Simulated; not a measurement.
**Angle-resolved view of the (100) face of CsCl-type VRu (slab V3Ru4)**

Wanted: the bands by layer, the work function or ionisation potential, and valence spectra of the (100) face of CsCl-type VRu (slab V3Ru4).

Program: an electronic-structure code. Level of theory: DFT, PBEsol, plane-wave PAW, default files, scalar-relativistic, in the first sound run; inputs show where later runs differ. Results are calculated unless marked as measured.

Most raw output is cut from this account.

**1. The starting structure**

The structure is cubic, space group Pm-3m (No. 221). Conventional cell: a = 2.990 Å, b = 2.990 Å, c = 2.990 Å, α = 90.00°, β = 90.00°, γ = 90.00°. Ru has 8 V at 2.59 Å nearest. V has 8 Ru at 2.59 Å nearest. Farther neighbours are not listed.

As a file:

```cif
data_structure
_symmetry_space_group_name_H-M 'Pm-3m'
_symmetry_Int_Tables_number 221
_cell_length_a 2.9900
_cell_length_b 2.9900
_cell_length_c 2.9900
_cell_angle_alpha 90.000
_cell_angle_beta 90.000
_cell_angle_gamma 90.000
_cell_volume 26.73
loop_
_atom_site_label
_atom_site_type_symbol
_atom_site_symmetry_multiplicity
_atom_site_Wyckoff_symbol
_atom_site_fract_x
_atom_site_fract_y
_atom_site_fract_z
_atom_site_occupancy
Ru1 Ru 1 a 0.00000 0.00000 0.00000 1
V1 V 1 b 0.50000 0.50000 0.50000 1
```

**2. The crystal that the slab is cut from**

The crystal itself, as given and without relaxation, is the reference for what the surface changes.

Input file input.yaml:

```yaml
crystal:
  lattice:
    - [2.99, 0.0, 0.0]
    - [0.0, 2.99, 0.0]
    - [0.0, 0.0, 2.99]
  atoms:
    - { symbol: Ru, position: [0.0, 0.0, 0.0], spin: 1.0 }
    - { symbol: V, position: [0.5, 0.5, 0.5], spin: 2.0 }
magnetization:
  spin_polarized: true
kpoints:
  mp_grid: { grid: [8, 8, 8] }
scf:
  occupations: { method: fermi_dirac, width: 0.05 }
  n_extra_bands: 4
hamiltonian:
  xc: pbesol
  pseudopotentials: { kind: paw }
output:
  forces: true
  stress: true
```

The run is started by

```bash
$ dft run input.yaml --threads 4 --pin off --max-ram 14336MiB --backend cpu --events-out ev --progress --plain --runs-dir out
```

Wall time 3.4 s (4 threads of Arm Neoverse V1, shared host); peak memory 0.33 GiB.

Numbers from this step:

- free energy: -8702.2253 eV
- energy at zero smearing: -8702.2117 eV
- smearing term TS: 0.02726 eV
- Fermi energy: 20.90 eV
- symmetry operations: 48
- pressure: -5.014 GPa

At this lattice the functional leaves a pressure of -5.0 GPa, which narrows the bands against the functional's own equilibrium. The starting moments died away, so the state found is non-magnetic.

**3. Relaxing the atoms**

System of this step: V3Ru4. The cell holds 7 atoms: 4 Ru and 3 V. Cell: a = 2.990 Å, b = 2.990 Å, c = 22.970 Å, α = 90.0°, β = 90.0°, γ = 90.0°. It derives from VRu. How the cell was made: not stoichiometric; both faces alike. Regions: L1, 1 atom (1 Ru); L2, 1 atom (1 V); L3, 1 atom (1 Ru); mid, 1 atom (1 V); rest, 3 atoms (2 Ru and 1 V). Vacuum lies along c.

The cut or typed positions aren't at rest, and spectra shift with geometry, so the relaxation comes first. 3 atoms are held to stand for the bulk.

Input file input.yaml:

```yaml
crystal:
  lattice:
    - [2.99, 0.0, 0.0]
    - [0.0, 2.99, 0.0]
    - [0.0, 0.0, 22.97]
  atoms:
    - { symbol: Ru, position: [1.0, 1.0, 0.69525468], spin: 1.0 }
    - { symbol: V, position: [0.5, 0.5, 0.630169787], spin: 2.0 }
    - { symbol: Ru, position: [1.0, 1.0, 0.565084893], spin: 1.0 }
    - { symbol: V, position: [0.5, 0.5, 0.5], spin: 2.0 }
    - { symbol: Ru, position: [1.0, 1.0, 0.434915107], spin: 1.0 }
    - { symbol: V, position: [0.5, 0.5, 0.369830213], spin: 2.0 }
    - { symbol: Ru, position: [1.0, 1.0, 0.30474532], spin: 1.0 }
magnetization:
  spin_polarized: true
kpoints:
  mp_grid: { grid: [10, 10, 1] }
scf:
  occupations: { method: fermi_dirac, width: 0.05 }
  n_extra_bands: 8
hamiltonian:
  xc: pbesol
  pseudopotentials: { kind: paw }
output:
  forces: true
  write_potential: true
  volumetric_format: []
relax:
  f_tol: 0.03
  max_steps: 45
  constraints: [{ sites: [2, 3, 4] }]
```

Elapsed: 67 s, on 4 threads; peak memory 0.86 GiB.

Relaxation path:

| step | energy less that of the first step (eV) | largest force component (eV/Å) |
| --- | --- | --- |
| 1 | 0.0000 | 2.5601 |
| 2 | -0.8668 | 0.6010 |
| 3 | -0.8995 | 0.0707 |
| 4 | -0.8999 | 0.0155 |

The run keeps the 16 symmetry operations that it works with, so distortions that break them were not tested.

The atoms that moved most (Å):

| atom | dx | dy | dz | length |
| --- | --- | --- | --- | --- |
| Ru1 | 0.000 | 0.000 | -0.234 | 0.234 |
| Ru7 | 0.000 | 0.000 | 0.234 | 0.234 |
| V6 | 0.000 | 0.000 | -0.079 | 0.079 |
| V2 | 0.000 | 0.000 | 0.079 | 0.079 |

Numbers from this step:

```yaml
free_energy: -31920.5750 eV
energy_at_zero_smearing: -31920.5419 eV
smearing_term_ts: 0.06607 eV
fermi_energy: 7.408 eV
symmetry_operations: 16
work_function_upper_face: 4.277 eV
work_function_lower_face: 4.277 eV
```

The relaxation ends 129 meV an atom lower, with a largest force component of 0.016 eV/Å on the free atoms. The starting moments have collapsed: the run ends non-magnetic.

**4. Layer-resolved bands, DOS and potential**

The main run: bands along the zone's path, each state's share in the top and middle regions, the DOS and the planar potential.

Input file input.yaml:

```yaml
crystal:
  lattice:
    - [2.99, 0.0, 0.0]
    - [0.0, 2.99, 0.0]
    - [0.0, 0.0, 22.97]
  atoms:
    - { symbol: Ru, position: [1.0, 1.0, 0.6850779856], spin: 1.0 }
    - { symbol: V, position: [0.5, 0.5, 0.6336016825], spin: 2.0 }
    - { symbol: Ru, position: [1.0, 1.0, 0.565084893], spin: 1.0 }
    - { symbol: V, position: [0.5, 0.5, 0.5], spin: 2.0 }
    - { symbol: Ru, position: [1.0, 1.0, 0.434915107], spin: 1.0 }
    - { symbol: V, position: [0.5, 0.5, 0.3663983175], spin: 2.0 }
    - { symbol: Ru, position: [1.0, 1.0, 0.3149220144], spin: 1.0 }
magnetization:
  spin_polarized: true
kpoints:
  mp_grid: { grid: [12, 12, 1] }
scf:
  occupations: { method: fermi_dirac, width: 0.05 }
  n_extra_bands: 8
hamiltonian:
  xc: pbesol
  pseudopotentials: { kind: paw }
output:
  forces: true
  write_potential: true
  volumetric_format: []
  dos:
    projected: true
    de: 0.05
    e_range: [-30, 12]
    method: { smearing: { sigma: 0.15, scheme: gaussian } }
  eigenstates:
    kpoints:
      - [0.5, 0.5, 0.0]
      - [0.475, 0.475, 0.0]
      - [0.45, 0.45, 0.0]
      - [0.425, 0.425, 0.0]
      - [0.4, 0.4, 0.0]
      - [0.375, 0.375, 0.0]
      # [... 40 more points ...]
      - [0.5, 0.42857143, 0.0]
      - [0.5, 0.46428571, 0.0]
    e_range: [-8.0, 4.0]
    unfold:
      supercell_matrix: [[1, 0, 0], [0, 1, 0], [0, 0, 1]]
      layers:
        axis: 3
        edges: [0.140782, 0.400657, 0.414264, 0.585736, 0.599342, 0.859218]
```

It took 41 s on 4 threads; peak memory 0.98 GiB; 2.6 min of CPU time.

This step gave:

| Quantity | Value |
| --- | --- |
| free energy | -31920.5645 eV |
| energy at zero smearing | -31920.5324 eV |
| smearing term TS | 0.06411 eV |
| Fermi energy | 7.407 eV |
| zero of energy | Fermi level |
| share of occupied states in no projected shell | 0.016 of the occupied states in the window |
| DOS at the Fermi level | 7.766 states/eV/cell |
| work function, upper face | 4.265 eV |
| work function, lower face | 4.265 eV |

A(k,E), total, spin up over k along the path and E. Zero: Fermi level.

Ten even steps from '_' (0.1 eV⁻¹) to '@' (9.2 eV⁻¹), each cell a mean:
```
%%%%%%@@@@######****##**==********======++++++**%%@@@@@@%%%%
++++::::--==++****++--========**##**==--++++******####++++++
--====..__......::++++==--==++==::::------::::::==--....==--
::..==--________....::++**++--......::====--::::......::::::
----..==--......::::--++++++==----------::::--------::==----
..::::::++==--==++##@@@@%%%%##**==--==------++++::--++::::..
--::--::::==++++**++++======********==++----==----==::--::--
::--==++++======--====**%%##++++****##++++==----------::::::
--==**%%%%**++==++++**++--==**++**##++======....::==++**==--
####****%%%%##****++::..__..::==**++==------++----++****####
::::::--==##%%**==::..______..------++********##%%**==::::::
++++++++++##%%**==------------::..::--==++++**@@@@##****++++
%%####****++**++++==--::::::::::::::--==++++**++==******##%%
==============++========--========++++++==--::::==----======
::--------------**++==------==++**++--::....::====++++----::
::----::::....::::==++++==++++++==--::==++++==--::::::----::
::....____..........::--==--::....::==--::::::..______....::
______________......____..____........__....________________
______________......................________________________
________________....__......____..__________________________
__________________....______....____________________________
____________________..........______________________________
```
Columns: k along the path (Å⁻¹) from 0 to 3.59; rows upwards: E (eV) from -7.7 to 0.667.

A(k,E), total, spin dn over k along the path and E. Zero: Fermi level.

Ten even steps from '_' (0.1 eV⁻¹) to '@' (9.2 eV⁻¹), each cell a mean:
```
%%%%%%@@@@######****##**==********======++++++**%%@@@@@@%%%%
++++::::--==++****++--========**##**==--++++******####++++++
--====..__......::++++==--==++==::::------::::::==--....==--
::..==--________....::++**++--......::====--::::......::::::
----..==--......::::--++++++==----------::::--------::==----
..::::::++==--==++##@@@@%%%%##**==--==------++++::--++::::..
--::--::::==++++**++++======********==++----==----==::--::--
::--==++++======--====**%%##++++****##++++==----------::::::
--==**%%%%**++==++++**++--==**++**##++======....::==++**==--
####****%%%%##****++::..__..::==**++==------++----++****####
::::::--==##%%**==::..______..------++********##%%**==::::::
++++++++++##%%**==------------::..::--==++++**@@@@##****++++
%%####****++**++++==--::::::::::::::--==++++**++==******##%%
==============++========--========++++++==--::::==----======
::--------------**++==------==++**++--::....::====++++----::
::----::::....::::==++++==++++++==--::==++++==--::::::----::
::....____..........::--==--::....::==--::::::..______....::
______________......____..____........__....________________
______________......................________________________
________________....__......____..__________________________
__________________....______....____________________________
____________________..........______________________________
```
Columns: k along the path (Å⁻¹) from 0 to 3.59; rows upwards: E (eV) from -7.7 to 0.667.

A(k,E), top over k along the path and E. Zero: Fermi level.

Values in eV⁻¹, 12 rows by 16 columns, each cell a mean:
```
3.01 2.74 3.32 3.32 3.27 3.16 2.66 3.04 3.66 2.73 2.50 3.06 3.52 4.31 4.59 3.09
2.37 2.74 0.64 0.84 1.54 2.78 3.06 2.95 1.62 0.99 1.45 1.33 1.65 2.12 1.46 2.28
1.42 1.95 2.29 0.98 1.43 2.55 4.31 3.14 1.70 1.47 1.54 1.50 1.74 1.50 2.03 1.43
1.07 1.37 2.55 3.64 4.19 4.11 3.52 3.94 3.60 2.83 2.09 1.98 2.10 2.22 1.53 1.06
2.75 3.60 3.92 2.83 1.80 2.18 1.83 2.15 2.86 3.83 3.02 2.30 1.13 2.03 3.14 2.77
3.44 2.93 3.44 3.89 2.70 0.97 0.44 0.66 2.22 2.33 2.81 3.08 3.79 3.71 2.95 3.43
3.32 3.33 3.15 3.47 3.00 1.96 1.56 1.61 1.24 1.51 2.08 2.70 3.76 3.66 3.55 3.33
1.50 1.62 1.77 1.78 2.44 2.26 2.15 2.23 2.52 2.85 2.42 1.93 1.48 1.72 1.57 1.50
0.82 0.76 0.67 0.88 1.17 2.25 2.47 2.45 2.02 1.53 1.68 1.70 1.46 0.86 0.78 0.82
0.17 0.14 0.14 0.40 0.71 0.67 0.72 0.64 0.80 0.80 0.61 0.58 0.31 0.14 0.13 0.17
0.07 0.06 0.07 0.10 0.37 0.58 0.78 0.71 0.45 0.20 0.11 0.10 0.08 0.07 0.06 0.07
0.04 0.04 0.04 0.05 0.11 0.37 0.38 0.40 0.20 0.06 0.05 0.05 0.05 0.04 0.04 0.04
```
Columns: k along the path (Å⁻¹) from 0 to 3.59; rows upwards: E (eV) from -7.7 to 0.667.

A(k,E), middle over k along the path and E. Zero: Fermi level.

Ten even steps from '0' (0.1 eV⁻¹) to '9' (8.6 eV⁻¹), each cell a mean:
```
999998886564345543223445699999
642222346423333466445565433346
122000012332223323444312110111
111100000123432111244321100111
220110011124343233322233321222
122012223443234433433344223221
333211222333233344453333321333
235532333447985544544423323222
123774446665456565333311134421
222377565421012354322232244322
111137753110001333444445543111
233346743333333112345567754332
876555553222211111234445555678
445554454322222333332223533444
334443346433333454311134466433
334322112444344533245542223433
321001111124442112442221000123
000000110100100111101100000000
000000011010001111000000000000
000000001100100110000000000000
000000000110001100000000000000
000000000012221000000000000000
```
Columns: k along the path (Å⁻¹) from 0 to 3.59; rows upwards: E (eV) from -7.7 to 0.667.

Peaks of A(k,E) at the labelled points: for each region the eleven nearest the zero at most, each over 6 % of that point's highest, and the highest may be left out; weight and spread sum the levels within three half widths or 0.3 eV, so near peaks share levels. Peaks of the spectral function, the first 40 of 82 rows:

| point | weight on | E (eV) | A (1/eV) | weight near the peak | rms spread of levels (eV) |
| --- | --- | --- | --- | --- | --- |
| M | total | -5.18 | 6.294 | 6 | 0.281 |
| M | total | -4.86 | 6.49 | 4 | 0.166 |
| M | total | -4.2 | 17.34 | 12 | 0.166 |
| M | total | -3.78 | 10.84 | 10 | 0.195 |
| M | total | -2.84 | 21.86 | 10 | 0.018 |
| M | total | -1.9 | 9.586 | 4 | 0 |
| M | total | -0.88 | 9.589 | 4 | 0 |
| M | total | -0.12 | 10.87 | 6 | 0.2 |
| M | total | 0.48 | 16.2 | 12 | 0.184 |
| M | top | -5.18 | 1.215 | 0.81 | 0.228 |
| M | top | -4.86 | 1.038 | 0.686 | 0.161 |
| M | top | -4.18 | 3.85 | 2.802 | 0.194 |
| M | top | -3.74 | 3.91 | 3.084 | 0.213 |
| M | top | -2.84 | 9.347 | 4.336 | 0.015 |
| M | top | -1.9 | 1.837 | 0.683 | 0 |
| M | top | -0.88 | 2.694 | 1.111 | 0 |
| M | top | -0.12 | 4.4 | 1.895 | 0.045 |
| M | middle | -5.54 | 4.014 | 2.629 | 0.174 |
| M | middle | -5.2 | 3.454 | 3.942 | 0.294 |
| M | middle | -4.86 | 3.879 | 2.348 | 0.165 |
| M | middle | -4.22 | 7.909 | 5.214 | 0.118 |
| M | middle | -4.1 | 7.886 | 5.594 | 0.168 |
| M | middle | -2.82 | 2.95 | 1.222 | 0.017 |
| M | middle | -1.9 | 5.362 | 2.39 | 0 |
| M | middle | -0.88 | 3.717 | 1.569 | 0 |
| M | middle | 0.36 | 10.64 | 6.344 | 0.094 |
| Γ | total | -5.54 | 9.888 | 8 | 0.176 |
| Γ | total | -5.36 | 9.855 | 10 | 0.25 |
| Γ | total | -4.98 | 7.543 | 6 | 0.167 |
| Γ | total | -4.46 | 8.887 | 4 | 0.058 |
| Γ | total | -3.84 | 9.303 | 4 | 0.026 |
| Γ | total | -2.24 | 20.67 | 12 | 0.109 |
| Γ | total | -1.34 | 22.93 | 10 | 0.015 |
| Γ | total | -0.62 | 14.56 | 8 | 0.101 |
| Γ | total | -0.04 | 10.82 | 6 | 0.179 |
| Γ | total | 0.34 | 7.239 | 10 | 0.338 |
| Γ | top | -6.68 | 1.451 | 0.625 | 0 |
| Γ | top | -5.32 | 3.019 | 2.577 | 0.224 |
| Γ | top | -4.44 | 3.234 | 1.528 | 0.056 |
| Γ | top | -3.84 | 2.424 | 1.008 | 0.025 |

The DOS has structure finer than the step of the table below, so its rows give means over 0.25 eV, whole bins alone (the curve runs from -9.53 to 0.375 eV). Peaks (eV: height): total -3.625: 12.5, -2.925: 12.2, -1.625: 12.0; Ru 4d -3.625: 8.80, -2.925: 7.91, -1.625: 8.70; V 3d -2.925: 3.49; Ru 5s -5.125: 1.03, -4.325: 0.778, -2.525: 0.532, -1.425: 0.554; V 4s -5.025: 0.854, -2.525: 0.298, -1.325: 0.410, -0.725: 0.223.

* holds the states left over by the projection beside any projected weight of its own, shared among the starred shells. DOS against E, zero at the Fermi level; means over each step; values in states/eV/cell:

| E (eV) | total | Ru 4d | V 3d | Ru 5s | V 4s | Ru 5p* | V 4p* |
| --- | --- | --- | --- | --- | --- | --- | --- |
| -8.25 | 0 | 0 | 0 | 1.8e-6 | 1.3e-6 | 0 | 0 |
| -8.00 | 0.00451 | 9.3e-6 | 0 | 0.00263 | 0.00183 | 2.2e-5 | 2.0e-5 |
| -7.75 | 0.0918 | 2.7e-4 | 1.5e-4 | 0.0533 | 0.0371 | 5.0e-4 | 4.7e-4 |
| -7.50 | 0.293 | 0.00132 | 7.0e-4 | 0.169 | 0.118 | 0.00186 | 0.00182 |
| -7.25 | 0.289 | 0.00350 | 0.00146 | 0.164 | 0.115 | 0.00243 | 0.00256 |
| -7.00 | 0.421 | 0.00763 | 0.00317 | 0.235 | 0.166 | 0.00414 | 0.00447 |
| -6.75 | 0.358 | 0.0124 | 0.00476 | 0.194 | 0.138 | 0.00413 | 0.00448 |
| -6.50 | 0.858 | 0.0430 | 0.0154 | 0.454 | 0.323 | 0.0106 | 0.0118 |
| -6.25 | 0.811 | 0.0569 | 0.0231 | 0.410 | 0.298 | 0.0109 | 0.0114 |
| -6.00 | 0.990 | 0.157 | 0.0574 | 0.435 | 0.313 | 0.0128 | 0.0141 |
| -5.75 | 2.12 | 0.775 | 0.268 | 0.579 | 0.456 | 0.0206 | 0.0219 |
| -5.50 | 4.17 | 2.16 | 0.794 | 0.613 | 0.543 | 0.0289 | 0.0287 |
| -5.25 | 6.94 | 3.73 | 1.49 | 0.892 | 0.734 | 0.0461 | 0.0460 |
| -5.00 | 8.43 | 4.82 | 1.82 | 0.878 | 0.785 | 0.0585 | 0.0583 |
| -4.75 | 7.93 | 5.16 | 1.58 | 0.509 | 0.568 | 0.0560 | 0.0621 |
| -4.50 | 8.57 | 5.56 | 1.83 | 0.652 | 0.395 | 0.0618 | 0.0754 |
| -4.25 | 9.12 | 5.70 | 2.16 | 0.708 | 0.392 | 0.0791 | 0.0884 |
| -4.00 | 11.0 | 7.37 | 2.62 | 0.515 | 0.247 | 0.0977 | 0.113 |
| -3.75 | 11.7 | 8.20 | 2.73 | 0.409 | 0.116 | 0.0905 | 0.106 |
| -3.50 | 10.6 | 7.43 | 2.63 | 0.360 | 0.0554 | 0.0816 | 0.0861 |
| -3.25 | 9.07 | 6.07 | 2.49 | 0.283 | 0.0871 | 0.0722 | 0.0671 |
| -3.00 | 11.1 | 7.24 | 3.22 | 0.276 | 0.193 | 0.109 | 0.0987 |
| -2.75 | 10.7 | 7.03 | 2.73 | 0.405 | 0.258 | 0.116 | 0.110 |
| -2.50 | 9.09 | 5.70 | 2.37 | 0.522 | 0.289 | 0.112 | 0.0981 |
| -2.25 | 9.54 | 5.60 | 2.87 | 0.497 | 0.261 | 0.175 | 0.141 |
| -2.00 | 7.92 | 5.20 | 2.05 | 0.304 | 0.138 | 0.124 | 0.105 |
| -1.75 | 10.3 | 7.40 | 2.00 | 0.416 | 0.195 | 0.162 | 0.139 |
| -1.50 | 11.2 | 7.92 | 2.03 | 0.543 | 0.346 | 0.190 | 0.160 |
| -1.25 | 8.38 | 5.91 | 1.51 | 0.367 | 0.339 | 0.138 | 0.113 |
| -1.00 | 3.63 | 2.36 | 0.883 | 0.0953 | 0.156 | 0.0773 | 0.0594 |
| -0.75 | 2.72 | 1.25 | 0.927 | 0.180 | 0.191 | 0.0961 | 0.0687 |
| -0.50 | 3.24 | 1.62 | 1.06 | 0.245 | 0.143 | 0.0998 | 0.0713 |
| -0.25 | 3.59 | 1.38 | 1.68 | 0.287 | 0.102 | 0.0777 | 0.0543 |
| 0.00 | 7.80 | 2.29 | 4.75 | 0.401 | 0.121 | 0.137 | 0.0957 |
| 0.25 | 12.4 | 4.60 | 6.94 | 0.458 | 0.161 | 0.166 | 0.113 |

[end of part 1 of 2]

[Logs are printed without paths, hosts, clocks, repeated set-up lines and the standing remarks that a program may print on its own settings, such as how far it seeks lower states.]

[Hosts, paths, dates, database ids (printed as entryN), source tags and the programs' standing remarks are cut or masked in the printed files.]

[Maps of the electrostatic potential energy from the program leave out the sawtooth potential of an applied field or a dipole correction, so their vacuum need not be flat; work functions include it.]
